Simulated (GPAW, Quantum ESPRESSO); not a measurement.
# Near-edge structure at the P K edge of P (Cmce), part 3 of 4

Aim: the P K edge of P (Cmce) by two routes, a Lanczos recursion (XSpectra) and a sum over empty bands (GPAW), to see which features are robust.

Quantum ESPRESSO 7.5 and GPAW 26.7.0; core-hole supercells, plane-wave PAW LDA.

So far. Step 2 (Ground state of the crystal (Quantum ESPRESSO)): The mesh shows no gap, so the system is treated as a metal and the core electron is put at the Fermi level (neutral cell). Step 3 (Spectrum without a core hole, P atom 1 (Quantum …): Main maxima below 24 eV (height): 2.5 eV (1.76), 6.6 eV (1.06), 7.6 eV (0.99), 12.7 eV (1.02), 16.6 eV (1.02) and 19.8 eV (1.01). A K edge sees empty p states on the absorber.

## (8) Spectrum with XCH, P atom 1 (Quantum ESPRESSO)

Level of this step: X-ray absorption near-edge structure, plane-wave PAW LDA, one-electron final states by a Lanczos continued fraction (Quantum ESPRESSO).

The Lanczos recursion gives the spectrum without computing empty bands; each polarisation needs a run of its own on the full k mesh. xe0 is set between filled and empty states, and states below it are cut, here at the Fermi level, which holds the excited electron. The file of filecore holds the core orbital, taken from the hole-free data set.

Contents of xspectra.in:

```
&input_xspectra
   calculation='xanes_dipole', edge='K'
   prefix='x', outdir='tmp', xiabs=1, xe0=7.7358
   xonly_plot=.false., x_save_file='xanes.sav'
   xniter=3000, xcheck_conv=20, xerror=0.005
   xcoordcrys=.false., xepsilon(1)=1, xepsilon(2)=0, xepsilon(3)=0
/
&plot
   xnepoint=413, xemin=-10, xemax=45, terminator=.true., cut_occ_states=.true.
   xgamma=0.4
/
&pseudos
   filecore='../P.wfc'
/
&cut_occ
   cut_desmooth=0.1, cut_stepl=0.05, cut_stepu=0.05, cut_ierror=1e-5
/
6 6 6 0 0 0
```

xspectra_1.in, as its differences from xspectra.in of step 8:

```diff
@@ -5,3 +5,3 @@
    xniter=3000, xcheck_conv=20, xerror=0.005
-   xcoordcrys=.false., xepsilon(1)=1, xepsilon(2)=0, xepsilon(3)=0
+   xcoordcrys=.false., xepsilon(1)=0, xepsilon(2)=1, xepsilon(3)=0
 /
```

xspectra_2.in, as its differences from xspectra_1.in of step 8:

```diff
@@ -5,3 +5,3 @@
    xniter=3000, xcheck_conv=20, xerror=0.005
-   xcoordcrys=.false., xepsilon(1)=0, xepsilon(2)=1, xepsilon(3)=0
+   xcoordcrys=.false., xepsilon(1)=0, xepsilon(2)=0, xepsilon(3)=1
 /
```

On the command line:

```sh
OMP_NUM_THREADS=1 mpirun --oversubscribe --bind-to none -np 4 xspectra.x -nk 4 -in xspectra.in > xspectra.out
```

Numbers of over 12 decimals in the logs are rounded to 6 here.

The program printed:

```text
     [... banner and references ...]
Reading input_file

     calculation: xanes_dipole

     xepsilon  [cartesian coordinates]:   1.000000   0.000000   0.000000

     xonly_plot: FALSE
        => complete calculation: Lanczos + spectrum plot

     filecore (core-wavefunction file): ../P.wfc

     main plot parameters:
        cut_occ_states: TRUE
        gamma_mode:  constant
        -> using xgamma [eV]:  0.40
        xemin [eV]: -10.00
        xemax [eV]:  45.00
        xnepoint:  413
        xe0 [eV]:   7.735800 (energy zero read in input file)

     WARNING: variable ef_r is obsolete

                      Reading SCF save directory: x.save

     tmp/x.save/

     Exchange-correlation= PZ
                           (   1   1   0   0   0   0   0)

     G-vector sticks info

                           Getting the Fermi energy

     From SCF save directory:
        ehomo [eV]:    8.0958 (highest occupied level)
        elumo [eV]:    8.1066 (lowest occupied level)
        ef    [eV]:    8.0958

     -> ef (in eV) will be written in x_save_file

                           Energy zero of the spectrum

     -> ef will NOT be used as energy zero of the spectrum
       (because xe0 read in input file)

     G-vector sticks info

     bravais-lattice index     =            0
     lattice parameter (alat)  =      10.3809  a.u.
     unit-cell volume          =    1027.5317 (a.u.)^3
     number of atoms/cell      =            8
     number of atomic types    =            2
     number of electrons       =        41.00
     number of Kohn-Sham states=           25
     kinetic-energy cutoff     =      40.0000  Ry
     charge density cutoff     =     220.0000  Ry
     Exchange-correlation= PZ
                           (   1   1   0   0   0   0   0)

     celldm(1)=  10.380907  celldm(2)=   0.000000  celldm(3)=   0.000000
     celldm(4)=   0.000000  celldm(5)=   0.000000  celldm(6)=   0.000000

     crystal axes: (cart. coord. in units of alat)
               a(1) = (   0.603713   0.000000   0.797202 )
               a(2) = (  -0.603713   0.000000   0.797202 )
               a(3) = (   0.301856  -0.954247   0.000000 )

     reciprocal axes: (cart. coord. in units 2 pi/alat)
               b(1) = (  0.828208  0.261987  0.627194 )
               b(2) = ( -0.828208 -0.261987  0.627194 )
               b(3) = (  0.000000 -1.047947  0.000000 )

     ../pp/P.lda-nl-kjpaw-1sch.UPF
     Pseudo is Projector augmented-wave + core cor, Zval =  6.0
     Shape of augmentation charge: PSQ
     Using radial grid of 1147 points,  4 beta functions with:
                l(1) =   0
                l(2) =   0
                l(3) =   1
                l(4) =   1
     Q(r) pseudized with 0 coefficients

     ../pp/P.lda-nl-kjpaw.UPF
     Pseudo is Projector augmented-wave + core cor, Zval =  5.0
     Shape of augmentation charge: PSQ
     Using radial grid of 1147 points,  4 beta functions with:
                l(1) =   0
                l(2) =   0
                l(3) =   1
                l(4) =   1
     Q(r) pseudized with 0 coefficients

     atomic species   valence    mass     pseudopotential
     P0                6.00     1.00000     P ( 1.00)
     P                 5.00     1.00000     P ( 1.00)

     No symmetry found

   Cartesian axes

     site n.     atom                  positions (alat units)
         1        P0     tau(   1) = (  -0.0000000  -0.7603055   1.1314844  )
         2        P      tau(   2) = (   0.0000000  -0.7603055   0.3342827  )
         3        P      tau(   3) = (   0.6037129  -0.1939411   0.7328836  )
         4        P      tau(   4) = (  -0.0000000  -0.1939411   0.7328836  )
         5        P      tau(   5) = (   0.3018565  -0.1939411   0.4629191  )
         6        P      tau(   6) = (   0.3018565  -0.1939411   1.2601209  )
         7        P      tau(   7) = (  -0.3018565  -0.7603055   0.8615200  )
         8        P      tau(   8) = (   0.3018565  -0.7603055   0.8615200  )

     number of k points=   216  Marzari-Vanderbilt smearing, width (Ry)=  0.0150

     Number of k-points >= 100: set verbosity='high' to print them.

     Dense  grid:    56731 G-vectors     FFT dimensions: (  50,  50,  50)

     Smooth grid:    35135 G-vectors     FFT dimensions: (  45,  45,  45)

     The potential is recalculated from file :
     tmp/x.save/charge-density

     Starting wfcs are   32 atomic wfcs
     Checking if some PAW data can be deallocated...

               Reading core wavefunction file for the absorbing atom

     ../P.wfc successfully read

                              Attributing the PAW radii
                     for the absorbing atom [units: Bohr radius]

        PAW proj 1: r_paw(l= 0)= 2.70  (1.5*r_cut)
        PAW proj 2: r_paw(l= 0)= 2.70  (1.5*r_cut)
        PAW proj 3: r_paw(l= 1)= 2.70  (1.5*r_cut)
        PAW proj 4: r_paw(l= 1)= 2.70  (1.5*r_cut)

        NB: The calculation will not necessary use all these r_paw values.
            - For a edge in the electric-dipole approximation,
              only the r_paw(l=1) values are used.
            - For a K edge in the electric-quadrupole approximation,
              only the r_paw(l=2) values are used.

            - For a L2 or L3 edge in the electric-quadrupole approximation,

              all projectors (s, p and d) are used.

                          Starting XANES calculation
                     in the electric dipole approximation

     Method of calculation based on the Lanczos recursion algorithm
        - STEP 1: Construction of a kpoint-dependent Lanczos basis,
          in which the Hamiltonian is tridiagonal (each 'iter'
          corresponds to the calculation of one more Lanczos vector)
        - STEP 2: Calculation of the cross-section as a continued fraction
          averaged over the k-points.

     ... Begin STEP 1 ...

        Radial transition matrix element(s) used in the calculation of the
        initial vector of the Lanczos basis (|tilde{phi}_abs> normalized)
        | For PAW proj. (l=1) #1: radial matrix element =   0.021368890
        | For PAW proj. (l=1) #2: radial matrix element =   0.030842589

NB: the    54 k-point are not all listed below because npool=  4
        |-------------------------------------------------------------
        ! k-point #     1:  ( 0.0000,  0.0000,  0.0000),  0.0093,   1
        |-------------------------------------------------------------
 okvan= T
        |   Norm of the initial Lanczos vector: 0.20784741E-01
        |   Estimated error at iter     20:   1.00576880
        |   Estimated error at iter     40:   0.45089985
        |   Estimated error at iter     60:   0.35711854
        |   Estimated error at iter     80:   0.15030596
        |   Estimated error at iter    100:   0.11122392
[...]
!   => CONVERGED at iter    320 with error=  0.00350658
        |-------------------------------------------------------------
        ! k-point #     2:  ( 0.0000, -0.1747,  0.0000),  0.0093,   1
        |-------------------------------------------------------------
 okvan= T
        |   Norm of the initial Lanczos vector: 0.20784605E-01
[...]
!   => CONVERGED at iter    380 with error=  0.00376587
        |-------------------------------------------------------------
     [... 51 further k-points ...]
        ! k-point #    54:  (-0.1380, -0.9170,  0.3136),  0.0093,   1
        |-------------------------------------------------------------
 okvan= T
        |   Norm of the initial Lanczos vector: 0.20783935E-01
[...]
|   Estimated error at iter    380:   0.00711438
        |   Estimated error at iter    400:   0.00765890
        |   Estimated error at iter    420:   0.00726372
        !   => CONVERGED at iter    440 with error=  0.00350615

     Results of STEP 1 successfully written in x_save_file
     x_save_file name:
     ->  xanes.sav
     x_save_file version:  2

     ... End STEP 1 ...

     ... Begin STEP 2 ...

     The spectrum is calculated using the following parameters:
        xe0 [eV]:    7.7358
        the occupied states are elimintate from the spectrum
        xemin [eV]: -10.00
        xemax [eV]:  45.00
        xnepoint:  413
        constant broadening parameter [eV]:    0.400
        Core level energy [eV]:  -2146.
         (from electron binding energy of neutral atoms in X-ray data booklet)

     Cross-section successfully written in xanes.dat

     ... End STEP 2 ...

                                END JOB XSpectra
```

The job ended after 4 min (4 MPI ranks of Arm Neoverse V1, shared host; peak memory 0.08 GiB; 16 min of CPU time).

The P K spectrum, P atom 1, excited-electron core hole (neutral cell) (energy from the energy zero of the input (xe0, at the border of filled and empty states); intensity scaled to a mean of 1 over the first 20 eV; the points at xe0, where the cut of filled states can leave a spike, are interpolated; polarised curves are means over the symmetry-equivalent atoms):

```
E (eV)  isotropic  ε ∥ x  ε ∥ y  ε ∥ z
 -2.00       0.11   0.12   0.09   0.11
 -1.25       0.19   0.22   0.16   0.18
 -0.50       0.46   0.54   0.39   0.44
  0.25       1.57   1.84   1.35   1.52
  1.00       2.13   2.40   1.88   2.12
  1.75       2.06   2.46   1.62   2.11
  2.50       1.42   1.47   1.31   1.48
  3.25       1.11   1.14   1.04   1.14
  4.00       0.97   1.11   0.89   0.92
  4.75       0.77   0.75   0.84   0.72
  5.50       0.77   0.68   0.80   0.82
  6.25       0.81   0.73   0.87   0.82
  7.00       0.76   0.73   0.82   0.74
  7.75       0.70   0.66   0.78   0.66
  8.50       0.73   0.75   0.75   0.69
  9.25       0.80   0.86   0.75   0.80
 10.00       0.93   0.88   0.95   0.94
 10.75       0.95   0.87   1.06   0.92
 11.50       0.94   0.98   0.94   0.89
 12.25       0.87   0.87   0.90   0.84
 13.00       0.86   0.89   0.84   0.86
 13.75       0.90   0.99   0.81   0.89
 14.50       0.86   0.85   0.79   0.94
 15.25       0.89   0.91   0.73   1.04
 16.00       0.98   1.04   0.84   1.06
 16.75       0.88   0.87   0.84   0.93
 17.50       0.83   0.82   0.93   0.75
 18.25       0.86   0.90   0.93   0.76
 19.00       0.89   0.94   0.97   0.77
 19.75       0.77   0.79   0.81   0.72
 20.50       0.78   0.83   0.77   0.74
 21.25       0.81   0.87   0.74   0.83
 22.00       0.79   0.81   0.74   0.82
 22.75       0.74   0.74   0.70   0.77
 23.50       0.67   0.64   0.65   0.72
 24.25       0.68   0.65   0.60   0.79
 25.00       0.66   0.64   0.59   0.76
 25.75       0.68   0.68   0.59   0.78
 26.50       0.65   0.67   0.59   0.70
 27.25       0.56   0.55   0.53   0.59
 28.00       0.51   0.52   0.50   0.51
 28.75       0.56   0.58   0.58   0.50
 29.50       0.57   0.62   0.60   0.51
 30.25       0.60   0.62   0.63   0.55
 31.00       0.61   0.56   0.65   0.61
 31.75       0.63   0.57   0.72   0.61
```

Main maxima below 24 eV (height): 1.3 eV (2.17), 6.0 eV (0.84), 10.4 eV (0.96), 14.0 eV (0.91), 16.2 eV (1.00) and 18.8 eV (0.91). 

The total-energy difference is 2148.12 eV. One term is added: -15.84 eV, since the hole is spin-paired here and a spin-polarised one costs that much less in the free atom (computed apart). The photon energy is then 2132.28 eV. The functional leaves an error in such absolute values: in the free atom LDA prices this hole 8.5 eV below PBE (computed apart), and PBE is itself good to a few eV.

## (9) Another broadening

The final state's lifetime shortens with energy, so measured features broaden above the edge; the saved Lanczos coefficients are redrawn with a width that grows.

Contents of xspectra_plot.in:

```
&input_xspectra
   calculation='xanes_dipole', edge='K'
   prefix='x', outdir='tmp', xiabs=1, xe0=7.7358
   xonly_plot=.true., x_save_file='xanes.sav'
   xniter=3000, xcheck_conv=20, xerror=0.005
   xcoordcrys=.false., xepsilon(1)=1, xepsilon(2)=0, xepsilon(3)=0
/
&plot
   xnepoint=413, xemin=-10, xemax=45, terminator=.true., cut_occ_states=.true.
   gamma_mode='variable', gamma_energy(1)=4, gamma_energy(2)=25, gamma_value(1)=0.3, gamma_value(2)=2.5
/
&pseudos
   filecore='../P.wfc'
/
&cut_occ
   cut_desmooth=0.1, cut_stepl=0.05, cut_stepu=0.05, cut_ierror=1e-5
/
6 6 6 0 0 0
```

On the command line:

```sh
OMP_NUM_THREADS=1 xspectra.x -in xspectra_plot.in > xspectra_plot.out
```

The program printed:

```text
     [... banner and references ...]
Reading input_file
     -------------------------------------------------------------------------

     calculation: xanes_dipole

     xonly_plot: TRUE
        => only the spectrum plot

     main plot parameters:
        cut_occ_states: TRUE
        gamma_mode:  variable
        -> first, constant up to point ( 4.00, 0.30) [eV]
        -> then, linear up to point (25.00, 2.50) [eV]
        -> finally, constant up to xemax
        xemin [eV]: -10.00
        xemax [eV]:  45.00
        xnepoint:  413
[...]
xemin [eV]: -10.00
        xemax [eV]:  45.00
        xnepoint:  413
        energy-dependent broadening parameter:
         -> first, constant up to point ( 4.00, 0.30) [eV]
         -> then, linear up to point (25.00, 2.50) [eV]
         -> finally, constant up to xemax
        Core level energy [eV]:  -2146.
         (from electron binding energy of neutral atoms in X-ray data booklet)

     Cross-section successfully written in xanes.dat

     -------------------------------------------------------------------------
                                END JOB XSpectra
     -------------------------------------------------------------------------
[key lines of the parts left out:]
Fermi level [eV]:   8.0958
```

It took 9 s on 1 MPI rank; peak memory 0.04 GiB.

With a Lorentzian half width 0.3 eV up to 4 eV, rising linearly to 2.5 eV at 25 eV, the maxima are 1.3 eV (2.31), 5.9 eV (0.83) and 10.7 eV (0.90).

## (10) Ground state of the crystal (GPAW)

The second program starts from its own ground state, on the same cell and functional.

Contents of scf.py:

```python
import numpy as np
from ase import Atoms
from ase.parallel import parprint, paropen
from gpaw import GPAW, PW, FermiDirac, Mixer, MixerDif, setup_paths
from gpaw.test import gen
setup_paths.insert(0, '.')
gen('P', name='nch1s', xcname='LDA', corehole=(1, 0, 0), write_xml=True)
from gpaw.mpi import world
world.barrier()

atoms = Atoms('P4',
    cell=[[1.6582, -5.242, 0],
     [1.6582, 5.242, 0],
     [0, 0, 4.3793]],
    scaled_positions=[[0.39838, 0.60162, 0.41932],
     [0.10162, 0.89838, 0.91932],
     [0.60162, 0.39838, 0.58068],
     [0.89838, 0.10162, 0.08068]],
    pbc=True)
atoms.calc = calc = GPAW(legacy_gpaw=True, mode=PW(500, force_complex_dtype=True), xc='LDA', setups={0: 'nch1s'},
    kpts={'size': (8, 8, 6), 'gamma': True}, occupations=FermiDirac(0.05),
    charge=0, mixer=Mixer(0.1, 5, 50), maxiter=150,
    convergence={'density': 0.0001, 'eigenstates': 1e-6}, txt='scf.txt')
energy = atoms.get_potential_energy() + calc.get_reference_energy()
ef = calc.get_fermi_level()
out = dict(energy=energy, fermi=ef, forces=atoms.get_forces().tolist())
parprint(f'all-electron energy {energy:.4f} eV, Fermi level {ef:.4f} eV')
ev = np.array([[calc.get_eigenvalues(k, s) for k in range(len(calc.get_ibz_k_points()))] for s in range(calc.get_number_of_spins())])
out['homo'], out['lumo'], out['counts'] = ev[ev < ef].max(), ev[ev > ef].min(), sorted(set((ev < ef).sum((0, 2)).tolist()))
out['filled'] = (ev[:, 0] < ef).sum(1).tolist()
import json
with paropen('out.json', 'w') as f:
    json.dump(out, f)
```

On the command line:

```sh
OMP_NUM_THREADS=1 mpirun -n 4 gpaw python scf.py
```

The program printed:

```text
Input parameters:
  convergence: {density: 0.0001,
                eigenstates: 1e-06}
  kpts: {gamma: True,
         size: (8, 8, 6)}
  maxiter: 150
  mixer: {backend: pulay,
          beta: 0.1,
          method: separate,
          nmaxold: 5,
          weight: 50}
  mode: {ecut: 500.0,
         force_complex_dtype: True,
         name: pw}
  occupations: {fixmagmom: False,
                name: fermi-dirac,
[...]
--------------------------------
3s(2) :    -0.515028     1.126397
*s    :     0.484972
3p(3) :    -0.205646     1.006802
*p    :     0.794354
*d    :     0.000000
--------------------------------

Diagonalizing with gridspacing h=0.050

state   all-electron     PAW
-------------------------------
3s:      -0.515028    -0.515337
3p:      -0.205646    -0.205904
*d:                    0.038554
*f:                    0.072541
-------------------------------
all-electron energy -37114.3639 eV, Fermi level 6.4813 eV
[key lines of the parts left out:]
Converged after 12 iterations.
Dipole moment: (0.000000, -0.000000, 0.000000) |e|*Ang
Free energy:    -23.941624
Fermi level: 6.48129
```

The mesh shows no gap, so the system is treated as a metal and the core electron is put at the Fermi level (neutral cell).

## (11) Reference energy of the supercell (GPAW)

Total energies of two programs can't be mixed, so the cell and mesh of GPAW's hole run get a reference energy of their own.

scf.py, as its differences from that of step 10:

```diff
@@ -10,13 +10,17 @@
 
-atoms = Atoms('P4',
-    cell=[[1.6582, -5.242, 0],
-     [1.6582, 5.242, 0],
-     [0, 0, 4.3793]],
-    scaled_positions=[[0.39838, 0.60162, 0.41932],
-     [0.10162, 0.89838, 0.91932],
-     [0.60162, 0.39838, 0.58068],
-     [0.89838, 0.10162, 0.08068]],
+atoms = Atoms('P8',
+    cell=[[3.3164, 0, 4.3793],
+     [-3.3164, 0, 4.3793],
+     [1.6582, -5.242, 0]],
+    scaled_positions=[[0.51047, 0.90885, 0.79676],
+     [0.01047, 0.40885, 0.79676],
+     [0.90885, 0.01047, 0.20324],
+     [0.40885, 0.51047, 0.20324],
+     [0.48953, 0.09115, 0.20324],
+     [0.98953, 0.59115, 0.20324],
+     [0.09115, 0.98953, 0.79676],
+     [0.59115, 0.48953, 0.79676]],
     pbc=True)
 atoms.calc = calc = GPAW(legacy_gpaw=True, mode=PW(500, force_complex_dtype=True), xc='LDA', setups={0: 'nch1s'},
-    kpts={'size': (8, 8, 6), 'gamma': True}, occupations=FermiDirac(0.05),
+    kpts={'size': (4, 4, 4), 'gamma': True}, occupations=FermiDirac(0.1),
     charge=0, mixer=Mixer(0.1, 5, 50), maxiter=150,
```

The program printed:

```text
Input parameters:
  convergence: {density: 0.0001,
                eigenstates: 1e-06}
  kpts: {gamma: True,
         size: (4, 4, 4)}
  maxiter: 150
  mixer: {backend: pulay,
          beta: 0.1,
          method: separate,
          nmaxold: 5,
          weight: 50}
  mode: {ecut: 500.0,
         force_complex_dtype: True,
         name: pw}
  occupations: {fixmagmom: False,
                name: fermi-dirac,
[...]
--------------------------------
3s(2) :    -0.515028     1.126397
*s    :     0.484972
3p(3) :    -0.205646     1.006802
*p    :     0.794354
*d    :     0.000000
--------------------------------

Diagonalizing with gridspacing h=0.050

state   all-electron     PAW
-------------------------------
3s:      -0.515028    -0.515337
3p:      -0.205646    -0.205904
*d:                    0.038554
*f:                    0.072541
-------------------------------
all-electron energy -74228.7715 eV, Fermi level 6.4231 eV
[key lines of the parts left out:]
Converged after 14 iterations.
Dipole moment: (0.000000, 0.000000, -0.000000) |e|*Ang
Free energy:    -47.928859
Fermi level: 6.42312
```

Reference energy: -74228.772 eV with the cores included.

(Continued in part 4 of 4.)

[Banner, clock and machine lines of the logs are left out without a mark of their own.]

[Logs are printed without paths, hosts, clocks, repeated set-up lines and the standing remarks that a program may print on its own settings, such as how far it seeks lower states.]

[Hosts, paths, dates, database ids (printed as entryN), source tags and the programs' standing remarks are cut or masked in the printed files.]

[Lists of maxima count a maximum above −3 eV only where it reaches 4 % of the highest in the window and stands out from its surroundings by 2 % of it (1.5 % where it reaches 55 %); shoulders and weaker maxima are passed over, and of the rest the first, up to two pre-edge ones and the few strongest are named.]
